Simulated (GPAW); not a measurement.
### Quasiparticle gap of CsPbCl3 (Pm-3m) in GPAW

Symmetry: Pm-3m, No. 221, cubic system. Conventional cell: a = 5.605 Å, b = 5.605 Å, c = 5.605 Å, α = 90.00°, β = 90.00°, γ = 90.00°. Nearest to Cs lie 12 Cl at 3.96 Å. Pb has 6 Cl at 2.80 Å nearest. Cl has 2 Pb at 2.80 Å and 4 Cs at 3.96 Å nearest. Farther neighbours and most contacts between anions are not listed.

```
method               : DFT, PBE, plane waves, PAW (and 1 further level or step)
program              : GPAW 26.7.0
settings of one run  : cutoff 450 eV, GPAW PAW setups 1.2.1 data release, 4×4×4 k-mesh, nbands 819
cost                 : 4 runs, 6.6 min in all on 8 MPI ranks of Arm Neoverse V1, shared host (the runs of this entry)
notes                : The cell and positions come from the Crystallography Open Database and are kept as given unless a step says otherwise. Limits: no spin-orbit coupling. Bands and cutoff are finite, so the gap is not at the basis limit. The miss can reach some tenths of an eV and take either sign; the mesh is an error of its own.
PBE gap              : 1.87 eV, direct
G0W0 gap on the mesh : 2.91 eV
GW settings          : 4×4×4 mesh, 376 bands, screening to 96 eV, Godby-Needs plasmon pole
known limits         : not at the basis limit; no spin-orbit coupling
```

G0W0 moves the gap on the mesh from 1.87 eV to 2.91 eV (+1.04 eV), with Z of 0.81 and 0.83 at the edges. Only 2 of the mesh's irreducible points were corrected, so a valley elsewhere could overtake.

[Paths, hosts, dates, memory and timing lines, banners, echoed tables and standing remarks are left out of the program output.]

[Logs are printed without paths, hosts, clocks, repeated set-up lines and the standing remarks that a program may print on its own settings, such as how far it seeks lower states.]

[Runs of the session that timed out or met a known fault of the program may be left out.]

[Hosts, paths, dates, database ids (printed as entryN), source tags and the programs' standing remarks are cut or masked in the printed files.]
